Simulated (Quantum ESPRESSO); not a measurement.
## VAu4: two couplings from three orders, and a test

Can a spin model with two couplings foretell the energy of a further order of VAu4?

Calculated with Quantum ESPRESSO 7.5; PBE; plane waves with GBRV 1.5 PBE potentials, no spin-orbit coupling.

### 1. Starting point

The structure is tetragonal, space group I4/m (No. 87). The conventional cell has a = 6.491 Å, b = 6.491 Å, c = 4.030 Å, α = 90.00°, β = 90.00°, γ = 90.00°. V has 12 Au at 2.86 to 2.90 Å nearest. Nearest to Au lie 9 Au at 2.83 to 2.98 Å and 3 V at 2.86 to 2.90 Å. Farther neighbours are not listed.

As a file:

```cif
data_structure
_symmetry_space_group_name_H-M 'P 1'
_symmetry_Int_Tables_number 1
_cell_length_a 5.0127
_cell_length_b 5.0127
_cell_length_c 5.0127
_cell_angle_alpha 99.299
_cell_angle_beta 99.299
_cell_angle_gamma 132.595
_cell_volume 84.90
loop_
_atom_site_label
_atom_site_type_symbol
_atom_site_fract_x
_atom_site_fract_y
_atom_site_fract_z
_atom_site_occupancy
V1 V 0.00000 0.00000 0.00000 1
Au2 Au 0.60342 0.20474 0.80816 1
Au3 Au 0.39658 0.79526 0.19184 1
Au4 Au 0.20474 0.39658 0.60133 1
Au5 Au 0.79526 0.60342 0.39867 1
```

The cell comes from Materials Project 2023-11-01, a database of computed structures, and need not be the stable phase.

### 2. The parallel order

All energies count from this run.

pw.in reads:

```
&CONTROL
  calculation = 'scf'
  prefix = 'pwscf'
  outdir = './tmp'
  pseudo_dir = './pseudo'
  disk_io = 'nowf'
/
&SYSTEM
  ibrav = 0
  celldm(1) = 8
  nat = 5
  ntyp = 2
  ecutwfc = 40
  ecutrho = 280
  nbnd = 39
  occupations = 'smearing'
  smearing = 'fd'
  degauss = 0.00367493
  nspin = 2
  starting_magnetization(1) = 0.1154
  starting_magnetization(2) = 0
/
&ELECTRONS
  conv_thr = 1d-08
  electron_maxstep = 150
  mixing_beta = 0.3
/
ATOMIC_SPECIES
V      50.9415 v_pbe_v1.4.uspp.F.UPF
Au    196.9666 au_pbe_v1.uspp.F.UPF
CELL_PARAMETERS alat
  -0.7666442138452    0.7666442138452    0.4759813864059
   0.7666442138452   -0.7666442138452    0.4759813864059
   0.7666442138452    0.7666442138452   -0.4759813864059
ATOMIC_POSITIONS crystal
V       0.0000000000    0.0000000000    0.0000000000
Au      0.6034164200    0.2047435500    0.8081599700
Au      0.3965835800    0.7952564500    0.1918400300
Au      0.2047435500    0.3965835800    0.6013271300
Au      0.7952564500    0.6034164200    0.3986728700
K_POINTS automatic
10 10 10 0 0 0
```

Launch:

```bash
> OMP_NUM_THREADS=1 mpirun -n 4 pw.x -nk 4 -in pw.in > pw.out
```

The log of the run:

```text
Program PWSCF v.7.5 starts
     [... lines left out ...]
     number of atoms/cell      =            5
     [... lines left out ...]
     number of electrons       =        57.00
     number of Kohn-Sham states=           39
     kinetic-energy cutoff     =      40.0000  Ry
     charge density cutoff     =     280.0000  Ry
     scf convergence threshold =      1.0E-08
     [... lines left out ...]
      8 Sym. Ops., with inversion, found
     [... lines left out ...]
     number of k points=   144  Fermi-Dirac smearing, width (Ry)=  0.0037
     [... lines left out ...]
     iteration # 19     ecut=    40.00 Ry     beta= 0.30
     [... lines left out ...]
     Magnetic moment per site  (integrated on atomic sphere of radius R)
     atom   1 (R=0.279)  charge= 11.4942  magn=  1.8943
     atom   2 (R=0.276)  charge=  9.2540  magn= -0.0031
     atom   3 (R=0.276)  charge=  9.2540  magn= -0.0031
     atom   4 (R=0.276)  charge=  9.2540  magn= -0.0031
     atom   5 (R=0.276)  charge=  9.2540  magn= -0.0031
     [... lines left out ...]
     the Fermi energy is    15.3810 ev
!    total energy              =    -605.03094297 Ry
     estimated scf accuracy    <          6.2E-10 Ry
     smearing contrib. (-TS)   =      -0.00277500 Ry
     [... lines left out ...]
     total magnetization       =     1.99 Bohr mag/cell
     absolute magnetization    =     2.24 Bohr mag/cell
     convergence has been achieved in  19 iterations
   JOB DONE.
```

Wall time 3.9 min (4 MPI ranks of Arm Neoverse V2, shared host); peak memory 0.91 GiB.

Spin moment in the atom's sphere by atom:

```csv
atom,spin moment in the atom's sphere (μB)
V1,1.89
Au2,0.00
Au3,0.00
Au4,0.00
Au5,0.00
```

This step gave:

```
smearing term TS       : 0.03776 eV
magnetization          : 1.993 μB
absolute magnetization : 2.24 μB
final state            : ferromagnetic
```

### 3. The orders used for the fit

The other orders were run with the same settings, on meshes that hold the same points. Free energies are divided by the number of V atoms; q is in fractions of the reciprocal vectors of the first run's cell.

```csv
order,atoms,mesh,free energy (eV),eV per V,largest moment (μB)
F +,5,10×10×10,-8231.8653,-8231.8653,1.89
"AF q=(0,0,1/2) +-",10,10×10×5,-16463.8428,-8231.9214,2.12
"AF q=(0,1/2,0) +-",10,10×5×10,-16463.8000,-8231.9000,2.13
```

### 4. Counting neighbours

With E = −Σ J e_i·e_j over ordered pairs of unit vectors, turning a neighbour from parallel to opposed costs 2J a V atom. So an order lies 2 Σ n J over the parallel one, n being the opposed neighbours in each shell.

```csv
shell,distance (Å),neighbours,"opposed in AF q=(0,0,1/2) +-","opposed in AF q=(0,1/2,0) +-","opposed in AF q=(1/2,1/2,1/2) +-"
J1,4.03,2,0,2,0
J2,5.01,8,4,4,8
J3,6.49,4,4,2,0
```

Only J1 and J2 are kept.

### 5. Solving

```
2 × 4 × J2 = -56.1 meV    (AF q=(0,0,1/2) +-)
2 × 2 × J1 + 2 × 4 × J2 = -34.6 meV    (AF q=(0,1/2,0) +-)
J1 = +5.38 meV
J2 = -7.01 meV
```

### 6. The test

The couplings now give the orders that were left out:

```
2 × 8 × (-7.01) = -112.2 meV    (AF q=(1/2,1/2,1/2) +-)
```

The runs themselves:

```csv
order,atoms,mesh,free energy (eV),eV per V,largest moment (μB),over the parallel order (meV),foretold (meV)
"AF q=(1/2,1/2,1/2) +-",10,5×10×10,-16463.9098,-8231.9549,2.17,-89.6,-112.2
```

### 7. Summary of results

| Property | Result |
| --- | --- |
| J1 (V–V at 4.03 Å) | 5.38 meV |
| J2 (V–V at 5.01 Å) | -7.01 meV |
| largest miss on the orders left out | 23 meV |

What this shows: The model misses the order left out by 23 meV, 25 % of the largest energy difference, so it holds only roughly. The largest moment changes by 13 % between the orders. Shells that were dropped are folded into the couplings or show in the miss.

[Logs and program files are shortened in this print: banners, set-up blocks, solver, clock and traceback lines can be left out without a mark of their own.]

[Logs are printed without paths, hosts, clocks, repeated set-up lines and the standing remarks that a program may print on its own settings, such as how far it seeks lower states.]

[Hosts, paths, dates, database ids (printed as entryN), source tags and the programs' standing remarks are cut or masked in the printed files.]

[Where a cell is said to come from a database of computed structures, the database is the Materials Project.]
